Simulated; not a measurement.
## Preparing EuAl2S4 (Cccm) as a host crystal

Aim: the runs on the perfect crystal EuAl2S4 (Cccm) that a defect calculation needs first.

Method: plane-wave PAW DFPT, PBEsol+U; dielectric tensors, Born charges and zone-centre modes of the host; PAW set soft_1, in the first sound run; inputs show where later runs differ.

## 1. The structure

Symmetry: Cccm, No. 66, orthorhombic system. The conventional cell has a = 5.922 Å, b = 10.271 Å, c = 10.319 Å, α = 90.00°, β = 90.00°, γ = 90.00°. Eu has 8 S at 3.05 to 3.09 Å nearest. Nearest to Al lie 4 S at 2.25 to 2.29 Å. S has 2 Al at 2.25 to 2.29 Å and 2 Eu at 3.05 Å nearest. Nearest to S lie 2 Al at 2.27 Å and 2 Eu at 3.09 Å. Farther neighbours and most contacts between anions are not listed.

## 2. Dielectric tensors of the host

The response to a uniform electric field gives the electronic dielectric tensor.

Contents of eps/input.yaml:

```yaml
crystal:
  lattice:
    - [2.9607756289, -5.1353860708, 0.0]
    - [2.9607756289, 5.1353860708, 0.0]
    - [0.0, 0.0, 10.3194351751]
  atoms:
    - { symbol: Eu, position: [0.5, 0.5, 0.25], spin: 7.0 }
    - { symbol: Eu, position: [0.5, 0.5, 0.75], spin: -7.0 }
    - { symbol: Al, position: [0.7630188868, 0.2394784693, -2.0e-10] }
    - { symbol: Al, position: [0.2369811132, 0.7605215307, -2.0e-10] }
    - { symbol: Al, position: [0.7605215307, 0.2369811132, 0.5000000002] }
    - { symbol: Al, position: [0.2394784693, 0.7630188868, 0.5000000002] }
    - { symbol: S, position: [0.3514562387, 0.183771282, 9.0e-10] }
    - { symbol: S, position: [0.6485437613, 0.816228718, 9.0e-10] }
    - { symbol: S, position: [0.816228718, 0.6485437613, 0.4999999991] }
    - { symbol: S, position: [0.183771282, 0.3514562387, 0.4999999991] }
    - { symbol: S, position: [0.5, 0.0, 0.333378867] }
    - { symbol: S, position: [0.0, 0.5, 0.166621133] }
    - { symbol: S, position: [0.5, 0.0, 0.666621132] }
    - { symbol: S, position: [0.0, 0.5, 0.833378868] }
magnetization:
  spin_polarized: true
  initial_magnetization: 0
  spin_locking: { lock_magnetization: hard }
basis:
  ecutwfc: 420
hamiltonian:
  xc: pbesol
  hubbard:
    sites: [{ species: Eu, l: f, u_eff: 6.0 }]
    projectors: ortho-atomic
  pseudopotentials: { kind: paw, paw: { folder: soft_1 }, xc_functional: pbe }
kpoints:
  mp_grid: { grid: [5, 5, 3] }
scf:
  occupations: { method: fixed }
  max_iter: 100
phonons:
  method: dfpt
  dielectric: true
  rigid_motions: translations
```

The run is started by

```console
> dft run input.yaml --threads 4 --pin off --max-ram 9420MiB --backend cpu --events-out ev --progress --plain --runs-dir out
```

Numbers of over 12 decimals in the logs are rounded to 6 here.

The log of the run:

```text
[... repeated set-up lines and file paths are left out, and long positions are rounded to six places ...]
Engine: dft, aarch64-unknown-linux-gnu
Pseudopotentials: kind: paw
Pseudopotential: Eu, paw, valence charge 17, recommended cutoff 420 eV (normal), soft_1/Eu.paw
Pseudopotential: Al, paw, valence charge 3, recommended cutoff 420 eV (normal), soft_1/Al.paw
Pseudopotential: S, paw, valence charge 6, recommended cutoff 420 eV (normal), soft_1/S.paw
Functional definition: PBEsol
  exchange = pbesol_x
  correlation = pbesol_c
Crystal: 14 atoms, lattice volume = 313.808 Å³
Basis set: ecut = 420 eV, 6143 PW (Γ), exchange–correlation on 80×80×144 points (8 copies of the dense FFT grid, shifted against one another)
Bands: 61, of which v1, the nominal top of the filled ones, is band 47 counted from 1 (46 counted from 0)
Symmetry: 4 space group operations
Space group: C222 (ITA 21), of the structure as read, at distance tolerance 6.8e-5 Å
Magnetic group: BNS 66.497 (UNI 595), of the structure as read, at distance tolerance 6.8e-5 Å
k-points: 18 of 75 (time reversal used)
Non-local potential: Eu, projectors of the file, l = 0: 3, l = 1: 2, l = 2: 2, l = 3: 3
Non-local potential: Al, projectors of the file, l = 0: 2, l = 1: 2, l = 2: 1
Non-local potential: S, projectors of the file, l = 0: 2, l = 1: 2, l = 2: 1
PAW form: soft (Blöchl's): semilocal exchange-correlation on the pseudo side does not see the compensation charge
PAW frozen core: Eu, regenerated for the run's functional, and the local potential with it (the file was generated under x = pbe(κ = 0.804, μ = 0.219515), c = pbe(β = 0.066725))
PAW frozen core: Al, regenerated for the run's functional, and the local potential with it (the file was generated under x = pbe(κ = 0.804, μ = 0.219515), c = pbe(β = 0.066725))
PAW frozen core: S, regenerated for the run's functional, and the local potential with it (the file was generated under x = pbe(κ = 0.804, μ = 0.219515), c = pbe(β = 0.066725))
PAW one-centre angular grid: Eu, 590 points (default); XC on 64 Gauss nodes
PAW one-centre angular grid: Al, 110 points (default); XC on 64 Gauss nodes
PAW one-centre angular grid: S, 110 points (default); XC on 64 Gauss nodes
Initial density: superposition of atomic densities (chi_scale 0.1, normalization cell, long waves kept (reshape's long-wave potential 0.03 eV rms))
Starting moments: Σ|m| = 14 μB on 2 of 14 sites
Starting magnetic order: antiferromagnet; an inversion exchanges its spin sublattices: spin-degenerate at every k-point
Initial wavefunctions: pseudopotential atomic-orbital guess
Functional: x = pbesol(κ = 0.804, μ = 0.123457), c = pbesol(β = 0.046)
SCF 1 converged in 11 iterations: F = -26526.864301 eV  dr2 = 2.10e-8
  greatest PAW one-centre occupation: 1.001 electrons in one spin orbital (limit 2), on the Eu atom at site 0 (counted from 0), in its partial waves of l = 0
a single point of the input's cell can leave the moments in the input for a lower state (scf.lower_state_search): this run first made a single point of its cell. [...]
k-points: 38 of 75 (irreducible under 1 space group operation, time reversal used)
Initial density: read from a saved state, or passed on in memory by an earlier SCF of this step, an earlier step, the calling program or the single point that the run made first
Starting moments: Σ|m| = 14 μB on 2 of 14 sites; this step starts from the density that it was given
iter 1 solved again at ethr=1.02e-6 eV; its pass at ethr=3.10e-3 eV (dr2=9.58e-4 eV) is discarded
SCF iter   1: F=—  HF=-26526.864166 eV  |F-HF|=—  |Δ(HF+E_count)|=         —  Δρ=1.54e-6 (↑1.54e-6 ↓1.03e-6)  dr2=2.03e-8  dr2_m=1.26e-9  M=0.000 μB ∫|m|=14.242 μB  β_m=0.30  ethr=1.02e-6  ⟨swp⟩=4.0  Hψ=33795  notcnv=0  defer=912
eigensolver tolerance schedule: the retry pair's looser diagonalisation over-reported the residual by 47269.70 of it (diagonalisation noise at an unbounded share of the residual, at the tolerance the schedule requests for it); [...]
preconditioner: auto → Resta (q_TF=auto, 2.232 Å⁻¹)  ε∞=4.6  [insulator: Δε(μ)=3.053 eV  Ē_g=10.476 eV  n_scr=66 (ndim 8)  ℏωp=19.9 eV  f_vac=0.039  ε∞_Penn≈4.6]
spin=Collinear: Resta preconditioning applied to the charge; magnetization (m = ρ↑ − ρ↓) channel mixes plain (no charge-response kernel on spin).
SCF iter   2: F=—  HF=-26526.864301 eV  |F-HF|=—  |Δ(HF+E_count)|=   1.34e-4  Δρ=7.16e-7 (↑7.16e-7 ↓6.50e-7)  dr2=9.40e-9  dr2_m=1.05e-10  M=0.000 μB ∫|m|=14.242 μB  β_m=0.34  ethr=2.16e-11  ⟨swp⟩=3.9  Hψ=13321  notcnv=0  defer=895
SCF iter   3: F=—  HF=-26526.864301 eV  |F-HF|=—  |Δ(HF+E_count)|=   5.24e-9  Δρ=4.32e-7 (↑4.32e-7 ↓4.23e-7)  dr2=3.70e-9  dr2_m=9.11e-12  M=0.000 μB ∫|m|=14.242 μB  β_m=0.58  ethr=1.00e-11  ⟨swp⟩=2.4  Hψ=6362  notcnv=0  defer=895
SCF iter   4: F=—  HF=-26526.864301 eV  |F-HF|=—  |Δ(HF+E_count)|=   8.41e-9  Δρ=1.63e-7 (↑1.63e-7 ↓1.58e-7)  dr2=5.21e-10  dr2_m=2.65e-12  M=0.000 μB ∫|m|=14.242 μB  β_m=0.71  ethr=3.93e-12  ⟨swp⟩=2.0  Hψ=6515  notcnv=0  defer=895
SCF iter   5: F=—  HF=-26526.864301 eV  |F-HF|=—  |Δ(HF+E_count)|=   2.37e-9  Δρ=8.14e-8 (↑8.14e-8 ↓6.58e-8)  dr2=1.16e-10  dr2_m=2.26e-12  M=0.000 μB ∫|m|=14.242 μB  β_m=0.70  ethr=1.00e-12  ⟨swp⟩=2.0  Hψ=7306  notcnv=0  defer=895
SCF iter   6: F=-26526.864301 eV  HF=-26526.864301 eV  |F-HF|=1.82e-11  |Δ(HF+E_count)|=  9.82e-11  Δρ=3.67e-8 (↑3.39e-8 ↓3.67e-8)  dr2=3.39e-11  dr2_m=3.21e-13  M=0.000 μB ∫|m|=14.242 μB  ethr=1.00e-12  ⟨swp⟩=23.7  Hψ=41533  notcnv=0
SCF 2 converged in 6 iterations: F = -26526.864301 eV  dr2 = 3.39e-11
NSCF: frozen V_eff on 9 k-points
NSCF: frozen V_eff on 9 k-points
[...]
DFPT response loops at q = (0, 0, 0) (fractional): preconditioner auto → Resta (q_TF=auto, 2.232 Å⁻¹)  ε∞=4.4 (no band partly filled); β = 1.00, the filter's whole step (`scf.mixing.beta` (0.30) is not read by the response loops at its default; [...]
DFPT response loops at Γ: preconditioner auto → Resta (q_TF=auto, 2.232 Å⁻¹)  ε∞=4.4 (no band partly filled); β = 1.00, the filter's whole step (`scf.mixing.beta` (0.30) is not read by the response loops at its default; [...]
── the response to a field inside a basis, on 6×6×4 k-points: an SCF that follows is theirs, and a resumed run solves both again ──
Bands: 48, of which v1, the nominal top of the filled ones, is band 47 counted from 1 (46 counted from 0)
k-points: 24 of 144 (time reversal used)
Initial density: handed on by an earlier stage of this run
Initial wavefunctions: pseudopotential atomic-orbital guess (no wavefunctions were taken with the density)
Eigensolver: Dense (48 Hₖ)
SCF iter   1: F=—  HF=-26526.602049 eV  |F-HF|=—  |Δ(HF+E_count)|=         —  Δρ=2.06e-4 (↑2.06e-4 ↓2.05e-4)  dr2=1.88e-4  dr2_m=1.19e-5  M=0.000 μB ∫|m|=14.245 μB  β_m=0.30  ethr=1.00e-1
SCF iter   2: F=—  HF=-26526.602028 eV  |F-HF|=—  |Δ(HF+E_count)|=   2.10e-5  Δρ=1.65e-4 (↑1.65e-4 ↓1.63e-4)  dr2=1.28e-4  dr2_m=1.15e-5  M=0.000 μB ∫|m|=14.245 μB  β_m=0.55  ethr=2.00e-7
SCF iter   3: F=—  HF=-26526.602036 eV  |F-HF|=—  |Δ(HF+E_count)|=   8.30e-6  Δρ=3.63e-5 (↑3.62e-5 ↓3.63e-5)  dr2=8.35e-6  dr2_m=3.07e-7  M=0.000 μB ∫|m|=14.245 μB  β_m=0.55  ethr=1.36e-7
SCF iter   4: F=—  HF=-26526.602035 eV  |F-HF|=—  |Δ(HF+E_count)|=   1.51e-6  Δρ=9.71e-6 (↑9.71e-6 ↓9.66e-6)  dr2=1.30e-6  dr2_m=3.39e-8  M=0.000 μB ∫|m|=14.245 μB  β_m=0.78  ethr=8.88e-9
SCF iter   5: F=-26526.602035 eV  HF=-26526.602035 eV  |F-HF|=6.18e-8  |Δ(HF+E_count)|=   4.48e-7  Δρ=2.03e-6 (↑2.03e-6 ↓1.97e-6)  dr2=9.33e-8  dr2_m=3.10e-10  M=0.000 μB ∫|m|=14.245 μB  ethr=1.39e-9
SCF 1 converged in 5 iterations: F = -26526.602035 eV  dr2 = 9.33e-8
DFPT response loops at Γ: mixed as the last ones told, above
SCF converged after 6 iterations
Stability checked in part: among states of this total moment the steps that led to this state did not find it unstable. No probe was made; neither looks for a lower state of another moment (fixed_total_moment; see scf.lower_state_search)
Magnetization: 0.0000 μB (47.0000 up, 47.0000 down)
Absolute magnetization: 14.2420 μB (∫|ρ↑−ρ↓|, with the PAW one-centre terms)
Spin contamination: 7.0173 ħ² per cell (⟨S²⟩ above its minimum at these occupations)
Per-site moments (μB) at R_I (Å): [(6.895400, 1.257335), (-6.895400, 1.257335), (2.8912227460907493e-9, 0.926896), [... 11 left out ...]
Free energy (F): -26526.864301 eV
Harris-Foulkes:  -26526.864301 eV  (|F-HF|=1.82e-11)
Internal energy: -26526.864301 eV  (E = F + TS)
E sigma→0 (E₀):  -26526.864301 eV
Fermi energy:    5.671992 (↑ 5.671992, ↓ 5.671990) eV
--- Per-component energies (eV) ---
  E_band       = -137.384380
  E_kinetic    = 1527.004483
  E_local      = -6427.707776  (includes V_loc(G=0)·N_el)
  E_nonlocal   = 1690.470607
  E_hartree    = 2521.199843
  E_xc         = -1147.727283
  E_vxc        = -1123.244120  (∫ρ·V_xc dr)
  E_hubbard    = 0.255953  (on-site DFT+U / exact-exchange correction)
  E_vhub       = -41.386373  (the Hubbard potential's part of the band-sum identity)
  E_paw        = -19305.373012  (= ΣΔE_a)
  E_vpaw       = -804.920594  (= ΣTr[D̂ρ^β])
  E_aug_tail   = -0.000009  (compensation charges beyond the density's cutoff)
  E_ewald      = -5386.734710
  E_core_change = 1.747604  (= ΣΔE_core)
  E_smearing   = -0.000000  (= −TS)
  E_closure    = -0.000000  (closes the sum)
  Σ components = -26526.864301   (vs F -26526.864301, Δ=0.00e0)
--- Band table (eV; the first three rows and the last of 76) ---
  k-point 0 ↑: bands = ["-33.2539", "-30.1053", "-12.2240", "-12.1977", [... 53 left out ...] "10.9598", "11.4776", "11.5410", "11.5741"]
  k-point 1 ↑: bands = ["-33.2539", "-30.1053", "-12.2236", "-12.1977", [... 53 left out ...] "10.9961", "11.3109", "11.3198", "11.4834"]
  [... further k-points left out ...]
Occupation matrices written to <dir>
--- Phonons (Γ-DFPT): 18 representative perturbations + reference (Σ response iterations 113) ---
  k mesh reduced under 1 symmetry operation, with k and −k counted as one. Each operation leaves every solved perturbation unchanged. A smaller set is not considered because the run has a Hubbard term
  ASR residual: 6.703e-5 → 0.000e0 eV/Å²; symmetrization residual: 3.467e-6 eV/Å²
  ASR residual per site (eV/Å²): 1.47e-5 6.70e-5 1.62e-5 1.62e-5 1.62e-5 1.62e-5 3.81e-5 3.81e-5 3.81e-5 3.81e-5 3.93e-5 3.93e-5 3.87e-5 3.87e-5
  Γ frequencies (cm⁻¹): 0.00 0.00 0.00 47.41 66.41 79.82 81.33 87.99 104.90 108.19 109.76 114.51 122.22 136.89 162.15 166.29 168.87 173.28 182.54 194.51 203.54 205.03 205.88 211.26 275.42 275.80 299.52 308.15 348.36 348.55 360.42 367.78 370.49 372.74 383.62 [...]
  ε∞ (high-frequency dielectric tensor):
        5.421476    -0.000000     0.000000
       -0.000000     5.055667     0.000000
        0.000000     0.000000     5.052143
  ε⁰ (static dielectric tensor: ions relaxed, cell fixed):
        9.582235     0.000000     0.000000
        0.000000     8.873156    -0.000000
        0.000000    -0.000000     8.327047
  ε⁰ − ε∞ (ionic part):
        4.160759     0.000000     0.000000
        0.000000     3.817489    -0.000000
        0.000000    -0.000000     3.274904
  softest optical mode at Γ: 47.41 cm⁻¹; the repairs (sum rule, projections) moved no ω² at Γ by more than (1.36 cm⁻¹)²
  Born effective charges Z* (e; rows j = field, columns β = displacement):
    site 0:
         1.92817   -0.00000   -0.00000
        -0.00000    2.80373    0.00000
        -0.00000    0.00000    2.86349
    site 1:
         1.92756   -0.00000    0.00000
        -0.00000    2.80240    0.00000
        -0.00000    0.00000    2.86114
    site 2:
         3.25101    0.27312   -0.00001
        -0.01094    2.12569    0.00046
        -0.00013    0.00026    2.07978
    site 3:
         3.25101    0.27312    0.00001
        -0.01094    2.12569   -0.00046
         0.00013   -0.00026    2.07978
    site 4:
         3.25101   -0.27312   -0.00001
         0.01094    2.12569   -0.00046
        -0.00013   -0.00026    2.07978
    site 5:
         3.25101   -0.27312    0.00001
         0.01094    2.12569    0.00046
         0.00013    0.00026    2.07978
    site 6:
        -2.10434   -0.22141    0.00040
        -0.17726   -2.00524   -0.00046
         0.00026    0.00030   -1.52861
    site 7:
        -2.10434   -0.22141   -0.00040
        -0.17726   -2.00524    0.00046
        -0.00026   -0.00030   -1.52861
    site 8:
        -2.10434    0.22141    0.00040
         0.17726   -2.00524    0.00046
         0.00026   -0.00030   -1.52861
    site 9:
        -2.10434    0.22141   -0.00040
         0.17726   -2.00524   -0.00046
        -0.00026    0.00030   -1.52861
    site 10:
        -2.11056   -0.30163    0.00000
[...]
site 11:
[...]
site 12:
[...]
site 13:
[...]
Z* charge neutrality: 2.324e-2 e pre-enforcement
  solved inside a basis spanned on kpoints, on 6×6×4 k-points, its susceptibility summed on 10×10×6: ε∞ is read to err by 2.1e-2, Z* by 2.3e-2 e (field_mesh: kpoints solves on kpoints); Z* is corrected for what the basis lacks
  optical modes at Γ without the LO–TO term, one row a degenerate level:
      ω (cm⁻¹)  modes    IR ((D/Å)²/amu)
[...]
optical modes at Γ + LO–TO along q̂ = [1.0000, 0.0000, 0.0000]:
      ω (cm⁻¹)  modes    IR ((D/Å)²/amu)
[...]
optical modes at Γ + LO–TO along q̂ = [0.0000, 1.0000, 0.0000]:
      ω (cm⁻¹)  modes    IR ((D/Å)²/amu)
[...]
optical modes at Γ + LO–TO along q̂ = [0.0000, 0.0000, 1.0000]:
      ω (cm⁻¹)  modes    IR ((D/Å)²/amu)
[...]
360.42      1             0.0000
        367.78      1             0.0000
        370.49      1             0.0000
        372.74      1             0.0000
        383.62      1            40.7143
        386.28      1             9.1998
        447.87      1            20.8140
        449.02      1            19.3676
        480.02      1            30.1207
        483.58      1             0.0000
        505.12      1             0.0000
        510.01      1             0.0000
```

Run time: 46 min. Hardware: 4 threads of Arm Neoverse V1, shared host; peak memory 6.3 GiB; 2.8 h of CPU time.

This step gave:

- integral of the absolute spin density: 14.24 μB
- spin contamination: 7.017

Electronic dielectric tensor:

```
5.42 0.00 0.00
0.00 5.06 0.00
0.00 0.00 5.05
```

Static dielectric tensor:

```
9.58 0.00 0.00
0.00 8.87 0.00
0.00 0.00 8.33
```

Site moment by atom:

```
atom  site moment (μB)
 Eu1              6.90
 Eu2             -6.90
 Al3              0.00
 Al4              0.00
 Al5              0.00
 Al6              0.00
  S7              0.00
  S8              0.00
  S9              0.00
 S10              0.00
 S11             -0.01
 S12             -0.01
 S13              0.01
 S14              0.01
```

The principal values of the electronic dielectric tensor are 5.05, 5.06 and 5.42. The principal values of the static dielectric tensor are 8.33, 8.87 and 9.58.

(Continued in part 2 of 4.)

[Logs are printed without paths, hosts, clocks, repeated set-up lines and the standing remarks that a program may print on its own settings, such as how far it seeks lower states.]

[Hosts, paths, dates, database ids (printed as entryN), source tags and the programs' standing remarks are cut or masked in the printed files.]

[Runs of the host that timed out are not shown.]

[For some hosts the program warned that the k-mesh of the response run may be too coarse for force constants and the static dielectric constant; such warnings are not always shown.]
